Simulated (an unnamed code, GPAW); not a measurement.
**KTlSO (model structure): what the settings do to the optical spectrum**

Settings are changed, step by step, from a base run on KTlSO (model structure). The cell was made here by substitution or stacking, whether or not such a phase is known. It was built so: 1 of the 2 O atoms of the cell replaced by S in the R-3m structure of KTlO2. The cell is first relaxed with the unnamed code.

Program: GPAW 26.7.0. Level of theory: DFT, PBE, plane-wave PAW (GPAW data sets), scalar-relativistic, RPA, optical limit. Results are calculated unless marked as measured.

### Step 1. Set-up

Symmetry: R3m, No. 160, trigonal system. Conventional cell: a = 3.706 Å, b = 3.706 Å, c = 19.645 Å, α = 90.00°, β = 90.00°, γ = 120.00°. Nearest to Tl lie 3 S at 2.50 Å and 3 O at 2.50 Å. Nearest to K lie 3 O at 2.92 Å and 3 S at 2.92 Å. Nearest to S lie 3 Tl at 2.50 Å and 3 K at 2.92 Å. Nearest to O lie 3 Tl at 2.50 Å and 3 K at 2.92 Å. 1 of the 2 O atoms of the cell replaced by S in the R-3m structure of KTlO2. Farther neighbours and most contacts between anions are not listed.

### Step 2. Relaxation

The structure was built or cut out here, so it is relaxed before any spectrum is computed.

This step: DFT, PBE, plane-wave PAW, default files, scalar-relativistic, relaxation (unnamed code).

Contents of input.yaml:

```yaml
crystal:
  lattice:
    - [1.8530316297, 1.0698483102, 6.5484663]
    - [-1.8530316297, 1.0698483102, 6.5484663]
    - [0.0, -2.1396966204, 6.5484663]
  atoms:
    - { symbol: Tl, position: [0.0, 0.0, 0.0] }
    - { symbol: K, position: [0.5, 0.5, 0.5] }
    - { symbol: S, position: [0.26791574, 0.26791574, 0.26791574] }
    - { symbol: O, position: [0.73208426, 0.73208426, 0.73208426] }
kpoints:
  mp_grid: { grid: [7, 7, 7] }
scf:
  occupations: { method: fermi_dirac, width: 0.05 }
hamiltonian:
  xc: pbe
output:
  forces: true
  stress: true
relax:
  f_tol: 0.02
  max_steps: 50
  cell: {}
```

Command:

```bash
dft run input.yaml --threads 1 --pin off --max-ram 4096MiB --backend cpu --events-out ev --progress --plain --runs-dir out
```

Numbers of over 12 decimals in the logs are rounded to 6 here.

The log of the run:

```text
[...]
cell:  # Å, volume = 84.4514 Å³
    - [1.893520, 1.093224, 6.799490]
    - [-1.893520, 1.093224, 6.799490]
    - [-1.458487322403094e-17, -2.186449, 6.799490]
  atoms:
    - { symbol: Tl, position: [0.010111, 0.010111, 0.010111] }
    - { symbol: K, position: [0.485694, 0.485694, 0.485694] }
    - { symbol: S, position: [0.268564, 0.268564, 0.268564] }
    - { symbol: O, position: [0.735631, 0.735631, 0.735631] }
[key lines of the parts left out:]
SCF converged after 6 iterations
Free energy (F): -14451.780449 eV
Fermi energy:    6.621235 eV
P = ⅓ Tr σ = 0.0037 GPa (0.037 kbar)
```

Wall time 78 s (1 thread of Arm Neoverse V1, shared host); peak memory 0.41 GiB.

The steps of the relaxation:

```
step  energy less that of the first step (eV)  largest force component (eV/Å)  pressure (GPa)  volume (Å³)
   1                                   0.0000                          3.0601            8.32        77.89
   2                                  -0.5749                          0.3583            2.23        81.17
   3                                  -0.6100                          0.2701            0.52        83.54
   4                                  -0.6197                          0.0658           -0.13        84.26
   5                                  -0.6214                          0.0170            0.04        84.09
   6                                  -0.6214                          0.0029            0.01        84.13
  7*                                  -0.6314                          0.0027            0.17        84.13
   8                                  -0.6313                          0.0053            0.03        84.41
   9                                  -0.6313                          0.0003            0.00        84.45
 10*                                  -0.6316                          0.0002            0.00        84.45
```

Relaxation steps marked * repeat the geometry before them on a plane-wave basis chosen anew for their cell, so energy and pressure can jump there.

Forces are held to the 6 operations that the run works with; a distortion that breaks them can't arise in this run.

```
conventional cell, symmetrised  before   after  change
                         a (Å)   3.706   3.787  +2.2 %
                         b (Å)   3.706   3.787  +2.2 %
                         c (Å)  19.645  20.398  +3.8 %
              volume (Å³/atom)   19.47   21.11  +8.4 %
```

The atoms that moved most (Å, as changes of fractional coordinates times the final cell):

```
atom     dx     dy      dz  length
  K2  0.000  0.000  -0.292   0.292
 Tl1  0.000  0.000   0.206   0.206
  O4  0.000  0.000   0.072   0.072
  S3  0.000  0.000   0.013   0.013
```

The relaxed structure:

```cif
data_structure
_symmetry_space_group_name_H-M 'P 1'
_symmetry_Int_Tables_number 1
_cell_length_a 7.1424
_cell_length_b 7.1424
_cell_length_c 7.1424
_cell_angle_alpha 30.747
_cell_angle_beta 30.747
_cell_angle_gamma 30.747
_cell_volume 84.45
loop_
_atom_site_label
_atom_site_type_symbol
_atom_site_fract_x
_atom_site_fract_y
_atom_site_fract_z
_atom_site_occupancy
Tl1 Tl 0.01011 0.01011 0.01011 1
K2 K 0.48569 0.48569 0.48569 1
S3 S 0.26856 0.26856 0.26856 1
O4 O 0.73563 0.73563 0.73563 1
```

The relaxation ends with a largest force component of 2.3e-4 eV/Å and a pressure of 0.00 GPa.

### Step 3. Ground state

The self-consistent density comes first; it also tells whether there is a gap, which decides the occupations and the need for a Drude term.

This step: DFT, PBE, plane-wave PAW (GPAW data sets), scalar-relativistic, ground state (GPAW 26.7.0).

Contents of gs.py:

```python
from ase import Atoms
from ase.dft.bandgap import bandgap
from gpaw import GPAW, PW, FermiDirac

atoms = Atoms(['Tl', 'K', 'S', 'O'],
              cell=[[1.893520083694, 1.093224330020, 6.799489903603],
                    [-1.893520083694, 1.093224330020, 6.799489903603],
                    [0.000000000000, -2.186448660090, 6.799489903595]],
              scaled_positions=[[0.010110964700, 0.010110964700, 0.010110964700],
                                [0.485694367100, 0.485694367100, 0.485694367100],
                                [0.268563708400, 0.268563708400, 0.268563708400],
                                [0.735630959700, 0.735630959700, 0.735630959700]],
              pbc=[True, True, True])
atoms.calc = GPAW(mode=PW(500), xc='PBE', kpts={'size': (7, 7, 7), 'gamma': True},
                  occupations=FermiDirac(0.05), maxiter=150, txt='gs.txt')
print('energy (eV)', atoms.get_potential_energy())
print('Fermi level (eV)', atoms.calc.get_fermi_level())
print('valence electrons', atoms.calc.get_number_of_electrons())
print('gap (eV)', bandgap(atoms.calc, output=None)[0])
print('direct gap (eV)', bandgap(atoms.calc, direct=True, output=None)[0])
atoms.calc.write('gs.gpw')
```

Command:

```bash
OMP_NUM_THREADS=1 python gs.py
```

The log of the run:

```text
__  _  _
 | _ |_)|_||  |
 |__||  | ||/\| - 26.7.0

Versions:
  Python: 3.12.14
  ASE:    3.29.0
  Numpy:  2.5.5
  Scipy:  1.18.1
  Libxc:  7.0.0

Input parameters:
  mode=PW(ecut=500.0),
  kpts=MonkhorstPack(size=(7, 7, 7), gamma=True),
  maxiter=150,
  occupations=Occupations(name='fermi-dirac', width=0.05, fixmagmom=False),
  xc=XC(name='PBE')

Diagonalizing LCAO Hamiltonian
Converting LCAO to pw mode

       O

[...]
|         20 |        11.850 |     0.000 |
|         21 |        11.850 |     0.000 |

Gap: 0.203 eV
Transition (v -> c):
  (s=0, k=43, n=16, [0.43, 0.43, 0.43]) -> (s=0, k=0, n=17, [0.00, 0.00, 0.00])
Direct/indirect transitions are different
Direct gap: 0.249 eV
Transition at: (s=0, k=0, n=16, [0.00, 0.00, 0.00])

--- standard output ---
energy (eV) -15.480697
Fermi level (eV) 4.599886
valence electrons 34.0
gap (eV) 0.202738
direct gap (eV) 0.248561
[key lines of the parts left out:]
Converged in 11 steps
Free energy:     -15.481106
dipole moment: (0.000000, 0.000000, -88.139832)  # |e|*Ang
```

Numbers from this step:

```
energy                 : -15.48 eV
Fermi energy           : 4.600 eV
gap on the k-mesh      : 0.2027 eV
direct gap on the mesh : 0.2486 eV
electrons              : 34
```

There is a gap, 0.20 eV on this mesh (points off the mesh can give less), so no carriers' term is needed.

### Step 4. Bands for the response

The response needs many more empty bands than the density does.

This step: DFT, PBE, plane-wave PAW (GPAW data sets), scalar-relativistic, bands at fixed density (GPAW 26.7.0).

Contents of nscf.py:

```python
from ase.dft.bandgap import bandgap
from gpaw import GPAW, FermiDirac

calc = GPAW('gs.gpw').fixed_density(kpts={'size': (10, 10, 10), 'gamma': True}, nbands=64, convergence={'bands': 58},
                                    occupations=FermiDirac(0.001), txt='nscf.txt')
print('gap (eV)', bandgap(calc, output=None)[0])
print('direct gap (eV)', bandgap(calc, direct=True, output=None)[0])
print('top band over the Fermi level (eV)', min(calc.get_eigenvalues(kpt=k)[57] for k in range(len(calc.get_ibz_k_points()))) - calc.get_fermi_level())
calc.write('full.gpw', mode='all')
```

Command:

```bash
OMP_NUM_THREADS=1 python nscf.py
```

The log of the run:

```text
Diagonalizing LCAO Hamiltonian
Converting LCAO to pw mode
convergence criteria:
- Maximum integral of absolute [eigenst]ate change: 4e-08 eV^2 / valence electron
maximum number of iterations: 150

SCF iterations
|iter     |      energy | eigst |  dens |
|iter:   1||             | +3.58 |       |
|iter:   2||             | +2.34 |       |
|iter:   3||             | +1.20 |       |
[...]
|iter:  12||             | -6.81 |       |
|iter:  13||             | -7.29 |       |
|iter:  14||             | -7.77c|       |
SCF steps: 14
  __  _  _
 | _ |_)|_||  |
 |__||  | ||/\| - 26.7.0

Versions:
  Python: 3.12.14
  ASE:    3.29.0
  Numpy:  2.5.5
  Scipy:  1.18.1
  Libxc:  7.0.0

Input parameters:
  mode=PW(ecut=500.0),
  convergence={'bands': 58},
  gpts=array([40, 40, 40]),
  kpts=MonkhorstPack(size=(10, 10, 10), gamma=True),
  maxiter=150,
  nbands=64,
  occupations=Occupations(name='fermi-dirac', width=0.001, fixmagmom=False),
  parallel={},
  xc=XC(name='PBE')

--- standard output ---
gap (eV) 0.200288
direct gap (eV) 0.248561
top band over the Fermi level (eV) 29.422519
```

This step gave:

```
gap on the k-mesh : 0.2003 eV
```

### Step 5. Dielectric function, RPA

Transitions between filled and empty bands, summed over the zone, give the optical response, so mesh, band count and broadening shape it.

The induced potential is part of this response.

This step: DFT, PBE, plane-wave PAW (GPAW data sets), scalar-relativistic, RPA, optical limit (GPAW 26.7.0).

Contents of df.py:

```python
from gpaw.response.df import DielectricFunction

df = DielectricFunction('full.gpw', frequencies={'type': 'nonlinear', 'domega0': 0.03, 'omega2': 8},
                        ecut=60,
                        eta=0.15,
                        nbands=58,
                        txt='df.txt')
for direction in ['x', 'z']:
    df.get_dielectric_function(xc='RPA', direction=direction, filename=f'df_{direction}.csv')
```

Command:

```bash
OMP_NUM_THREADS=1 python df.py
```

The log of the run:

```text
Using integrator: PointIntegrator
NonLinearFrequencyDescriptor(from 0.000 to 60.499 eV, 489 points)
Nonperiodic BCs:  [False False False]
Using integrator: PointIntegrator
NonLinearFrequencyDescriptor(from 0.000 to 60.499 eV, 489 points)
Nonperiodic BCs:  [False False False]

Calculating chi0 body with:
    Ground state adapter containing:
    Number of spins: 1
    Number of kpoints: 1000
    Number of irreducible kpoints: 116
    Number of completely occupied states: 17
    Number of partially occupied states: 17

    Linear response parametrization:
    q_c: [0.0, 0.0, 0.0]
[...]
Calculating chi0 optical extensions with:
    Ground state adapter containing:
    Number of spins: 1
    Number of kpoints: 1000
    Number of irreducible kpoints: 116
    Number of completely occupied states: 17
    Number of partially occupied states: 17

    Linear response parametrization:
    Number of frequency points: 489
    Planewave cutoff: 60.0
    Number of bands: 58
    Number of planewaves: 99
    Broadening (eta): 0.15
Integrating chi0 head and wings.

Symmetries of q_c:
    Direct symmetries (Uq -> q): 6
    Indirect symmetries (TUq -> q): 6
In total 12 allowed symmetries.

116 groups of equivalent kpoints. 88.4% reduction.

Integral kind: spectral function wings
```

Numbers from this step:

```
electronic dielectric constant ε∞, mean over x, y and z (by symmetry where fewer were run) : 7.637
```

The Im ε has structure finer than the step of the table below, so its rows give means over 1 eV, whole bins alone (the curve runs from 0 to 21.9 eV). Peaks (eV: height): E ∥ x 0.3: 2.27, 3.9: 6.80, 4.9: 8.77; E ∥ z 6.5: 4.80, 9.1: 4.87.

Sum at mesh points, not converged in k; values under the direct gap are tails of Lorentzian lines. The Im ε by photon energy; means over each step:

```
photon energy (eV)  E ∥ x  E ∥ z
                 1   1.24  0.418
                 2   2.65   1.05
                 3   4.54  0.899
                 4   5.86  0.785
                 5   7.04   1.65
                 6   3.82   3.39
                 7   3.11   3.36
                 8   2.84   2.73
                 9   1.96   4.33
                10   1.76   2.46
                11   1.43   2.10
                12   1.24   1.37
                13   1.04   1.38
                14  0.812   1.27
                15  0.768   1.10
                16  0.659   1.06
                17  0.660  0.874
                18  0.864   1.14
                19  0.680  0.846
                20  0.592  0.689
                21  0.530  0.568
```

### Step 6. ALDA kernel

ALDA on top of RPA lets exchange and correlation respond too.

This step: DFT, PBE, plane-wave PAW (GPAW data sets), scalar-relativistic, linear-response TDDFT with the ALDA kernel, optical limit (GPAW 26.7.0).

Edit df.py of step 5 so:

```diff
@@ -8,2 +8,2 @@
 for direction in ['x', 'z']:
-    df.get_dielectric_function(xc='RPA', direction=direction, filename=f'df_{direction}.csv')
+    df.get_dielectric_function(xc='ALDA', direction=direction, filename=f'df_{direction}.csv')
```

Command:

```bash
OMP_NUM_THREADS=1 python df.py
```

The log of the run:

```text
Using integrator: PointIntegrator
NonLinearFrequencyDescriptor(from 0.000 to 60.499 eV, 489 points)
Nonperiodic BCs:  [False False False]
Using integrator: PointIntegrator
NonLinearFrequencyDescriptor(from 0.000 to 60.499 eV, 489 points)
Nonperiodic BCs:  [False False False]

Calculating chi0 body with:
    Ground state adapter containing:
    Number of spins: 1
    Number of kpoints: 1000
    Number of irreducible kpoints: 116
    Number of completely occupied states: 17
    Number of partially occupied states: 17

    Linear response parametrization:
    q_c: [0.0, 0.0, 0.0]
[...]
Calculating chi0 optical extensions with:
    Ground state adapter containing:
    Number of spins: 1
    Number of kpoints: 1000
    Number of irreducible kpoints: 116
    Number of completely occupied states: 17
    Number of partially occupied states: 17

    Linear response parametrization:
    Number of frequency points: 489
    Planewave cutoff: 60.0
    Number of bands: 58
    Number of planewaves: 99
    Broadening (eta): 0.15
Integrating chi0 head and wings.

Symmetries of q_c:
    Direct symmetries (Uq -> q): 6
    Indirect symmetries (TUq -> q): 6
In total 12 allowed symmetries.

116 groups of equivalent kpoints. 88.4% reduction.

Integral kind: spectral function wings
```

Numbers from this step:

| Property | Result |
| --- | --- |
| electronic dielectric constant ε∞, mean over x, y and z (by symmetry where fewer were run) | 7.985 |

The Im ε, E ∥ x has structure finer than the step of the table below, so its rows give means over 1 eV, whole bins alone (the curve runs from 0 to 21.9 eV). Peaks (eV: height): base run 0.3: 2.27, 3.9: 6.80, 4.9: 8.77; ALDA kernel 0.3: 2.33, 3.9: 7.24, 4.9: 9.03.

The runs together, line E ∥ x. The Im ε, E ∥ x by photon energy; means over each step:

```
photon energy (eV)  base run  ALDA kernel
                 1      1.24         1.31
                 2      2.65         2.87
                 3      4.54         5.00
                 4      5.86         6.31
                 5      7.04         7.24
                 6      3.82         3.75
                 7      3.11         3.14
                 8      2.84         2.88
                 9      1.96         1.99
                10      1.76         1.82
                11      1.43         1.51
                12      1.24         1.30
                13      1.04         1.06
                14     0.812        0.838
                15     0.768        0.797
                16     0.659        0.669
                17     0.660        0.723
                18     0.864        0.979
                19     0.680        0.718
                20     0.592        0.626
                21     0.530        0.561
```

ε∞ goes from 7.64 to 7.99.

### Step 7. What came out

* electronic dielectric constant ε∞, mean over x, y and z (by symmetry where fewer were run) (RPA): 7.64

In words: ε∞ moves in “ALDA kernel” (+5 %). On the mesh the gap is 0.20 eV and the least direct gap 0.25 eV. In the base spectrum excitons and phonon-assisted transitions are missing; PBE gaps are as a rule too small, which pulls the onset down and ε∞ up, while the missing spin-orbit coupling works the other way with such heavy atoms. Spin-orbit coupling is left out although heavy atoms are present. The gap is small and seen on the mesh alone; bands may touch between the points, and no carriers' term was added. In this version of GPAW the matrix elements of the optical limit are incomplete, which can lower ε − 1 by up to a tenth where first-row anions or d states rule, and shift it by more in d metals. In the base run the sum runs over mesh points 0.19 Å⁻¹ apart with no interpolation, so peaks are partly noise of the mesh; over so small a direct gap single mesh points weigh heavily, so ε∞, n and their changes from run to run can be far off.

[Machine, clock and banner lines and Python warnings are left out of the logs.]

[Logs are printed without paths, hosts, clocks, repeated set-up lines and the standing remarks that a program may print on its own settings, such as how far it seeks lower states.]

[Hosts, paths, dates, database ids (printed as entryN), source tags and the programs' standing remarks are cut or masked in the printed files.]
